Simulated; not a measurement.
## WS2 (Tungstenite): G0W0 under other settings

A base run on WS2 (Tungstenite), then changed inputs.

Method: G0W0 on PBE, plane waves, PAW; PAW set soft_1.

## Step 1: The structure

Symmetry: P6_3/mmc, No. 194, hexagonal system. Conventional cell: a = 3.153 Å, b = 3.153 Å, c = 12.323 Å, α = 90.00°, β = 90.00°, γ = 120.00°. Nearest to W lie 6 S at 2.40 Å. S has 3 W at 2.40 Å nearest. Farther neighbours and most contacts between anions are not listed.

The cell and positions come from the Crystallography Open Database and are kept as given unless a step says otherwise. Spin-orbit coupling is left out unless a step names it.

## Step 2: The base run: 6×6×2 mesh, 240 empty bands, screening to 100 eV, PAW set soft_1 files

G0W0 replaces the xc potential by the self-energy, built once from these orbitals. Only a window of levels is corrected, while the sums run over the empty bands that the input names. This step takes PAW set soft_1 files.

File input.yaml:

```yaml
crystal:
  lattice:
    - [3.1532, 0.0, 0.0]
    - [-1.5766, 2.7307513032, 0.0]
    - [0.0, 0.0, 12.323]
  atoms:
    - { symbol: W, position: [0.3333333333, 0.6666666667, 0.25] }
    - { symbol: W, position: [0.6666666667, 0.3333333333, 0.75] }
    - { symbol: S, position: [0.3333333333, 0.6666666667, 0.6225] }
    - { symbol: S, position: [0.6666666667, 0.3333333333, 0.1225] }
    - { symbol: S, position: [0.3333333333, 0.6666666667, 0.8775] }
    - { symbol: S, position: [0.6666666667, 0.3333333333, 0.3775] }
kpoints:
  mp_grid: { grid: [6, 6, 2] }
hamiltonian:
  xc: pbe
  pseudopotentials: { kind: paw, paw: { folder: soft_1 } }
scf:
  occupations: { method: fixed }
gw:
  n_empty_bands: 240
  ecut_chi: 100
  qp_bands: [v2, c2]
  qp_kpoints: band_edges
  screening: { model: contour_deformation }
```

Run with:

```sh
dft run input.yaml --threads 3 --pin off --max-ram 92160MiB --backend cuda --events-out ev --progress --plain --runs-dir out --devices 1 --max-vram 13GiB
```

Numbers of over 12 decimals in the logs are rounded to 6 here.

Output:

```text
GPUs: using 1 of 1 available (devices: 1).
Engine: dft, x86_64-unknown-linux-gnu
Pseudopotentials: kind: paw
Pseudopotential: W, paw, valence charge 14, recommended cutoff 420 eV (normal), soft_1/W.paw
Pseudopotential: S, paw, valence charge 6, recommended cutoff 420 eV (normal), soft_1/S.paw
Functional definition: PBE
  parameter kappa = 0.804
  parameter beta = 0.066725
  exchange = pbe_x(kappa = kappa, mu = beta*pi^2/3)
  correlation = pbe_c(beta = beta)
device memory: the entry about to start is reckoned to put 1.1 GiB on a device that reports 65.7 GiB free (of which the cap on the GPU budget leaves the run 13.0 GiB)
GPU FFT provider: cuFFT
GPU libraries: cuBLAS 13.8.2, cuFFT 12.4.0, cuSOLVER 12.3.4
Crystal: 6 atoms, lattice volume = 106.108 Å³
Basis set: ecut = 420 eV, 2057 PW (Γ)
Bands: 32, of which v1, the nominal top of the filled ones, is band 26 counted from 1 (25 counted from 0)
Symmetry: 24 space group operations
Space group: P63/mmc (ITA 194), of the structure as read, at distance tolerance 4.7e-5 Å
k-points: 14 of 72
Non-local potential: W, projectors of the file, l = 0: 3, l = 1: 2, l = 2: 2, l = 3: 1
Non-local potential: S, projectors of the file, l = 0: 2, l = 1: 2, l = 2: 1
PAW form: soft (Blöchl's): semilocal exchange-correlation on the pseudo side does not see the compensation charge
PAW one-centre angular grid: W, 590 points (default); XC on 64 Gauss nodes
PAW one-centre angular grid: S, 110 points (default); XC on 64 Gauss nodes
Initial density: superposition of atomic densities (chi_scale 0.1, normalization cell, long waves kept (reshape's long-wave potential 0.03 eV rms))
Initial wavefunctions: pseudopotential atomic-orbital guess
GPU buffer pool allocated for 51840 grid points (all kernels)
GPU transforms: local potential and band sums: pruned to the plane-wave sphere, on 24×24×90
Functional: x = pbe(κ = 0.804, μ = 0.219515), c = pbe(β = 0.066725)
SCF iter   1: F=—  HF=-24385.756816 eV  |F-HF|=—  |Δ(HF+E_count)|=         —  Δρ=4.11e-2  dr2=2.89e0  ethr=3.10e-3  ⟨swp⟩=4.8  Hψ=2062  notcnv=0  defer=30
preconditioner: auto → Resta (q_TF=auto, 2.423 Å⁻¹)  ε∞=7.3  [insulator: Δε(μ)=0.943 eV  Ē_g=8.599 eV  n_scr=26 (ndim 8)  ℏωp=21.6 eV  f_vac=0.001  ε∞_Penn≈7.3]
SCF iter   2: F=—  HF=-24385.169505 eV  |F-HF|=—  |Δ(HF+E_count)|=   5.87e-1  Δρ=2.35e-2  dr2=9.62e-1  ethr=3.10e-3  ⟨swp⟩=2.6  Hψ=711  notcnv=0  defer=46
SCF iter   3: F=—  HF=-24384.931562 eV  |F-HF|=—  |Δ(HF+E_count)|=   2.38e-1  Δρ=4.29e-3  dr2=2.07e-2  ethr=1.85e-3  ⟨swp⟩=2.4  Hψ=714  notcnv=0  defer=45
SCF iter   4: F=—  HF=-24384.934695 eV  |F-HF|=—  |Δ(HF+E_count)|=   3.13e-3  Δρ=1.79e-3  dr2=1.06e-2  ethr=3.99e-5  ⟨swp⟩=2.4  Hψ=861  notcnv=0  defer=54
[...]
E_xc         = -892.815275
  E_vxc        = -796.131741  (∫ρ·V_xc dr)
  E_paw        = -19589.520236  (= ΣΔE_a)
  E_vpaw       = -362.666196  (= ΣTr[D̂ρ^β])
  E_aug_tail   = 0.000308  (compensation charges beyond the density's cutoff)
  E_ewald      = -3274.764942
  E_smearing   = -0.000000  (= −TS)
  E_closure    = 0.000000  (closes the sum)
  Σ components = -24384.934064   (vs F -24384.934064, Δ=0.00e0)
--- Band table (eV; the first three rows and the last of 14) ---
  k-point 0: bands = [... 22 lower, 9.5279, 10.2043, 10.4927, 11.7184, 14.0298, 14.0298, 14.0403, 14.0403, ... 2 higher]
  k-point 1: bands = [... 22 lower, 9.5011, 9.5011, 11.4003, 11.4003, 14.0224, 14.0224, 14.0224, 14.0224, ... 2 higher]
  k-point 2: bands = [... 22 lower, 9.3944, 10.2555, 10.4571, 10.8777, 13.2886, 13.7264, 13.8864, 13.9626, ... 2 higher]
  k-point 13: bands = [... 22 lower, 8.6085, 8.6085, 11.0667, 11.0667, 13.0204, 13.0204, 14.3033, 14.3033, ... 2 higher]
--- G₀W₀: contour deformation, 7 samples at zero and on the imaginary axis and 1 off it, 72 q-points, 240 empty bands' worth ---
  eigenvalues of the whole cell's RPA ε∞ on this k-mesh (on a slab, of 1 + 4πα/V) = 5.9323, 14.1120, 14.1120; static W/v taken at q = 0 is 0.073928
  bands read: the sum over 266 bands ends inside a degenerate multiplet in 2 slots, whose members it reads at an even weight; the widest, k=1: bands 265 to 268 (counted from 1) at 2/4 each
  gw.qp_kpoints: band_edges: 10 of 14 stored k-points solved, in 1 pass; an edge of the gap read off the rows below is read off those points alone
    valence top: of the k-points left out ik 6 came nearest to being solved in a further pass, in band 26 (counted from 1, as in the quasiparticle table): it holds the edge there only if its correction is more favourable than any solved in that band by at least 1.527 eV; those differ by 0.086 eV
    conduction bottom: of the k-points left out ik 4 came nearest to being solved in a further pass, in band 27 (counted from 1, as in the quasiparticle table): it holds the edge there only if its correction is more favourable than any solved in that band by at least 0.686 eV; those differ by 0.174 eV
    ik  band        ε_KS         Σx   Σc(E_QP)       V_xc       Z   E_QP_lin       E_QP  E_QP is
     0    25     10.4927   -18.2675     1.1316   -16.9783  0.7528    10.3347    10.3351  root
     0    26     11.7184   -19.4892     0.6285   -18.8031  0.7586    11.6608    11.6609  root
     0    27     14.0298   -13.7537    -4.1789   -18.4034  0.7590    14.5043    14.5006  root
     0    28     14.0298   -13.7537    -4.1789   -18.4034  0.7590    14.5043    14.5006  root
     1    25     11.4003   -19.1962     0.8886   -18.2030  0.7588    11.2955    11.2957  root
     1    26     11.4003   -19.1962     0.8886   -18.2030  0.7588    11.2955    11.2957  root
     1    27     14.0224   -13.7102    -4.1552   -18.3276  0.7584    14.4882    14.4845  root
     1    28     14.0224   -13.7102    -4.1552   -18.3276  0.7584    14.4882    14.4845  root
[...]
13    25     11.0667   -18.8498     0.6805   -18.0754  0.7612    10.9727    10.9729  root
    13    26     11.0667   -18.8498     0.6805   -18.0754  0.7612    10.9727    10.9729  root
    13    27     13.0204   -15.7393    -3.7667   -19.9116  0.7599    13.4284    13.4261  root
    13    28     13.0204   -15.7393    -3.7667   -19.9116  0.7599    13.4284    13.4261  root
[key lines of the parts left out:]
SCF converged after 9 iterations
Free energy (F): -24384.934064 eV
Fermi energy:    11.718389 eV
```

Elapsed: 16 s, on 1 × NVIDIA H100 80GB HBM3 (shared by 6 runs) with 3 threads of AMD EPYC 7R13 (Zen 3), shared host; peak memory 1.3 GiB; 19 s of CPU time.

The column dr2 measures how far the density is from self-consistency, as an energy; F and HF (Harris–Foulkes) agree once it is small.

Numbers from this step:

```
bands summed                                 : 266
RPA ε∞ on this mesh (eigenvalues)            : 5.932, 14.11, 14.11
plane waves in the screening matrix          : 255
q-points in the mesh                         : 72
G0W0 gap on the mesh                         : 1.333 eV
k of the valence top                         : 0, 0, 0
k of the conduction bottom                   : 0.1667, 0.1667, 0
starting gap on the mesh                     : 0.9782 eV
Z at the valence top                         : 0.7586
Z at the conduction bottom                   : 0.7694
least direct G0W0 gap on the computed points : 2.318 eV
```

The gap on the mesh goes from 0.98 eV to 1.33 eV, a correction of +0.35 eV. Between the two edge states, bare exchange in place of the xc potential would open the gap by 4.62 eV, and correlation takes back 4.26 eV.

## Step 3: Variant: potentials

Other atomic data (norm-conserving) test the pseudisation: the cutoff goes from 420 to 1006.82 eV, with the same valence electrons.

This step: G0W0 on PBE, plane waves, norm-conserving pseudopotentials.

Edit input.yaml of step 2 so:

```diff
@@ -16,3 +16,3 @@
   xc: pbe
-  pseudopotentials: { kind: paw, paw: { folder: soft_1 } }
+  pseudopotentials: { kind: nc }
 scf:
```

Output:

```text
GPUs: using 1 of 1 available (devices: 1).
[...]
GPU FFT provider: cuFFT
GPU libraries: cuBLAS 13.8.2, cuFFT 12.4.0, cuSOLVER 12.3.4
Crystal: 6 atoms, lattice volume = 106.108 Å³
Basis set: ecut = 1006.821291 eV, 7701 PW (Γ)
Bands: 32, of which v1, the nominal top of the filled ones, is band 26 counted from 1 (25 counted from 0)
[... 1 set-up line as in the run before ...]
[...]
k-points: 14 of 72
[...]
GPU buffer pool allocated for 165888 grid points (all kernels)
[...]
SCF iter   1: F=—  HF=-5331.444922 eV  |F-HF|=—  |Δ(HF+E_count)|=         —  Δρ=4.10e-2  dr2=3.03e0  ethr=3.10e-3  ⟨swp⟩=5.0  Hψ=1953  notcnv=0  defer=28
[...]
SCF iter   8: F=-5330.637321 eV  HF=-5330.637321 eV  |F-HF|=2.89e-9  |Δ(HF+E_count)|=   3.24e-6  Δρ=8.51e-6  dr2=9.85e-8  ethr=1.92e-10  ⟨swp⟩=8.3  Hψ=2326  notcnv=0
SCF 1 converged in 8 iterations: F = -5330.637321 eV  dr2 = 9.85e-8
[...]
0    25     10.5486   -18.2216     1.1088   -16.9710  0.7526    10.4064    10.4067  root
     0    26     11.7695   -19.4470     0.6113   -18.7981  0.7585    11.7319    11.7319  root
     0    27     14.0802   -13.7207    -4.1899   -18.4013  0.7589    14.5750    14.5709  root
     0    28     14.0802   -13.7207    -4.1899   -18.4013  0.7589    14.5750    14.5709  root
     1    25     11.4522   -19.1562     0.8731   -18.1976  0.7587    11.3666    11.3667  root
     1    26     11.4522   -19.1562     0.8731   -18.1976  0.7587    11.3666    11.3667  root
     1    27     14.0727   -13.6796    -4.1652   -18.3267  0.7583    14.5585    14.5545  root
     1    28     14.0727   -13.6796    -4.1652   -18.3267  0.7583    14.5585    14.5545  root
[...]
13    25     11.1221   -18.7900     0.6601   -18.0532  0.7610    11.0454    11.0454  root
    13    26     11.1221   -18.7900     0.6601   -18.0532  0.7610    11.0454    11.0454  root
    13    27     13.0745   -15.6495    -3.7957   -19.8697  0.7597    13.5015    13.4990  root
    13    28     13.0745   -15.6495    -3.7957   -19.8697  0.7597    13.5015    13.4990  root
[key lines of the parts left out:]
SCF converged after 8 iterations
Free energy (F): -5330.637321 eV
Fermi energy:    11.769540 eV
```

Elapsed: 42 s, on 1 × NVIDIA H100 80GB HBM3 (shared by 6 runs) with 3 threads; peak memory 1.8 GiB; 69 s of CPU time.

The G0W0 gap on the mesh is 1.332 eV.

Against the base:

| setting | base | variant |
| --- | --- | --- |
| files | PAW set soft_1 | norm-conserving |

| quantity | variant | base |
| --- | --- | --- |
| starting gap on the mesh | 0.981 | 0.978 |
| G0W0 gap on the mesh | 1.332 | 1.333 |
| least direct G0W0 gap on the computed points | 2.318 | 2.318 |
| Z at the valence top | 0.758 | 0.759 |
| Z at the conduction bottom | 0.769 | 0.769 |

## Step 4: Variant: potentials

This step: G0W0 on PBE, plane waves, PAW.

Edit input.yaml of step 3 so:

```diff
@@ -16,3 +16,3 @@
   xc: pbe
-  pseudopotentials: { kind: nc }
+  pseudopotentials: { kind: paw, source: dft }
 scf:
```

Output:

```text
GPUs: using 1 of 1 available (devices: 1).
[...]
GPU FFT provider: cuFFT
GPU libraries: cuBLAS 13.8.2, cuFFT 12.4.0, cuSOLVER 12.3.4
Crystal: 6 atoms, lattice volume = 106.108 Å³
Basis set: ecut = 760 eV, 5029 PW (Γ)
Bands: 48, of which v1, the nominal top of the filled ones, is band 40 counted from 1 (39 counted from 0)
[... 1 set-up line as in the run before ...]
[...]
k-points: 14 of 72
[...]
GPU buffer pool allocated for 128000 grid points (all kernels)
[...]
SCF iter   1: F=—  HF=-39376.194420 eV  |F-HF|=—  |Δ(HF+E_count)|=         —  Δρ=4.14e-2  dr2=3.56e0  ethr=3.10e-3  ⟨swp⟩=5.2  Hψ=2508  notcnv=0  defer=40
[...]
SCF iter   9: F=-39375.321506 eV  HF=-39375.321506 eV  |F-HF|=4.54e-8  |Δ(HF+E_count)|=   1.29e-6  Δρ=4.50e-6  dr2=2.02e-8  ethr=1.25e-10  ⟨swp⟩=10.6  Hψ=3568  notcnv=0
SCF 1 converged in 9 iterations: F = -39375.321506 eV  dr2 = 2.02e-8
[...]
0    39     12.0991   -18.2814     1.1481   -16.9832  0.7527    11.9487    11.9491  root
     0    40     13.3247   -19.5011     0.6471   -18.8085  0.7585    13.2792    13.2792  root
     0    41     15.6360   -13.7838    -4.1653   -18.4320  0.7591    16.1229    16.1190  root
     0    42     15.6360   -13.7838    -4.1653   -18.4320  0.7591    16.1229    16.1190  root
     1    39     13.0068   -19.2135     0.9065   -18.2131  0.7588    12.9129    12.9130  root
     1    40     13.0068   -19.2135     0.9065   -18.2131  0.7588    12.9129    12.9130  root
     1    41     15.6286   -13.7400    -4.1418   -18.3560  0.7585    16.1067    16.1028  root
     1    42     15.6286   -13.7400    -4.1418   -18.3560  0.7585    16.1067    16.1028  root
[...]
13    39     12.6740   -18.8813     0.6980   -18.0990  0.7611    12.5897    12.5898  root
    13    40     12.6740   -18.8813     0.6980   -18.0990  0.7611    12.5897    12.5898  root
    13    41     14.6271   -15.7636    -3.7516   -19.9327  0.7598    15.0470    15.0445  root
    13    42     14.6271   -15.7636    -3.7516   -19.9327  0.7598    15.0470    15.0445  root
[key lines of the parts left out:]
SCF converged after 9 iterations
Free energy (F): -39375.321506 eV
Fermi energy:    13.324740 eV
```

It took 28 s on 1 × NVIDIA H100 80GB HBM3 (shared by 6 runs) with 3 threads; peak memory 1.7 GiB; 44 s of CPU time.

The G0W0 gap on the mesh is 1.331 eV.

Against the base:

| setting | base | variant |
| --- | --- | --- |
| files | PAW set soft_1 | hard PAW |

| quantity | variant | base |
| --- | --- | --- |
| starting gap on the mesh | 0.978 | 0.978 |
| G0W0 gap on the mesh | 1.331 | 1.333 |
| least direct G0W0 gap on the computed points | 2.319 | 2.318 |
| Z at the valence top | 0.759 | 0.759 |
| Z at the conduction bottom | 0.769 | 0.769 |

## Step 5: Variant: frequency model

A plasmon pole stands in for the full frequency dependence of the screening; this run shows what that costs in accuracy.

This step: G0W0 on PBE, plane waves, PAW; PAW set soft_1.

Edit input.yaml of step 4 so:

```diff
@@ -16,3 +16,3 @@
   xc: pbe
-  pseudopotentials: { kind: paw, source: dft }
+  pseudopotentials: { kind: paw, paw: { folder: soft_1 } }
 scf:
@@ -24,2 +24,2 @@
   qp_kpoints: band_edges
-  screening: { model: contour_deformation }
+  screening: { model: godby_needs }
```

Output:

```text
GPUs: using 1 of 1 available (devices: 1).
[...]
GPU FFT provider: cuFFT
GPU libraries: cuBLAS 13.8.2, cuFFT 12.4.0, cuSOLVER 12.3.4
Crystal: 6 atoms, lattice volume = 106.108 Å³
Basis set: ecut = 420 eV, 2057 PW (Γ)
Bands: 32, of which v1, the nominal top of the filled ones, is band 26 counted from 1 (25 counted from 0)
[... 1 set-up line as in the run before ...]
[...]
k-points: 14 of 72
[...]
GPU buffer pool allocated for 51840 grid points (all kernels)
[...]
SCF iter   1: F=—  HF=-24385.756816 eV  |F-HF|=—  |Δ(HF+E_count)|=         —  Δρ=4.11e-2  dr2=2.89e0  ethr=3.10e-3  ⟨swp⟩=4.8  Hψ=2062  notcnv=0  defer=30
[...]
SCF iter   9: F=-24384.934064 eV  HF=-24384.934064 eV  |F-HF|=3.75e-9  |Δ(HF+E_count)|=   4.10e-7  Δρ=1.85e-6  dr2=3.11e-9  ethr=1.92e-10  ⟨swp⟩=7.4  Hψ=1825  notcnv=0
SCF 1 converged in 9 iterations: F = -24384.934064 eV  dr2 = 3.11e-9
[...]
0    25     10.4927   -18.2675     1.0887   -16.9783  0.7905    10.2921    10.2923  root
     0    26     11.7184   -19.4892     0.6321   -18.8031  0.7886    11.6644    11.6644  root
     0    27     14.0298   -13.7537    -4.1410   -18.4034  0.7914    14.5398    14.5384  root
     0    28     14.0298   -13.7537    -4.1410   -18.4034  0.7914    14.5398    14.5384  root
     1    25     11.4003   -19.1962     0.8880   -18.2030  0.7890    11.2950    11.2951  root
     1    26     11.4003   -19.1962     0.8880   -18.2030  0.7890    11.2950    11.2951  root
     1    27     14.0224   -13.7102    -4.1157   -18.3276  0.7908    14.5251    14.5241  root
     1    28     14.0224   -13.7102    -4.1157   -18.3276  0.7908    14.5251    14.5241  root
[...]
13    25     11.0667   -18.8498     0.6618   -18.0754  0.7910    10.9541    10.9541  root
    13    26     11.0667   -18.8498     0.6618   -18.0754  0.7910    10.9541    10.9541  root
    13    27     13.0204   -15.7393    -3.7267   -19.9116  0.7929    13.4670    13.4662  root
    13    28     13.0204   -15.7393    -3.7267   -19.9116  0.7929    13.4670    13.4662  root
[key lines of the parts left out:]
SCF converged after 9 iterations
Free energy (F): -24384.934064 eV
Fermi energy:    11.718389 eV
```

Run time: 21 s. Hardware: 1 × NVIDIA H100 80GB HBM3 (shared by 6 runs) with 3 threads; peak memory 1.6 GiB; 29 s of CPU time.

The G0W0 gap on the mesh is 1.339 eV.

Against the base:

| setting | base | variant |
| --- | --- | --- |
| frequency model | contour deformation | plasmon pole |

| quantity | variant | base |
| --- | --- | --- |
| starting gap on the mesh | 0.978 | 0.978 |
| G0W0 gap on the mesh | 1.339 | 1.333 |
| least direct G0W0 gap on the computed points | 2.370 | 2.318 |
| Z at the valence top | 0.789 | 0.759 |
| Z at the conduction bottom | 0.797 | 0.769 |

## Step 6: What came out

* base: 1.33 eV, 16 s
* potentials: 1.33 eV, 42 s
* potentials: 1.33 eV, 28 s
* frequency model: 1.34 eV, 21 s

Potentials: the gap moves by −0.001 eV and the time by a factor of 2.7 (the plane-wave cutoff goes from 420 to 1006.82 eV). Potentials: the gap moves by −0.002 eV (the plane-wave cutoff goes from 420 to 760 eV). Frequency model: the gap moves by +0.01 eV. All runs here use a coarse mesh and modest cutoffs; they test settings and are not final values. The 6×6×2 mesh is coarse for this cell (its supercell is 19 Å along the shortest edge). The RPA ε∞ on it, from the PBE start, is 5.93 and 14.11; such meshes misread the long-range screening, most where the gap is narrow. The many-body steps are scalar-relativistic: spin-orbit coupling is not in them.

[Paths, hosts, dates, memory and timing lines, banners, echoed tables and standing remarks are left out of the program output.]

[Logs are printed without paths, hosts, clocks, repeated set-up lines and the standing remarks that a program may print on its own settings, such as how far it seeks lower states.]

[Runs of the session that timed out or met a known fault of the program may be left out.]

[Cells called generated may have been cut or substituted from an entry of the Crystallography Open Database or the Materials Project.]

[Hosts, paths, dates, database ids (printed as entryN), source tags and the programs' standing remarks are cut or masked in the printed files.]
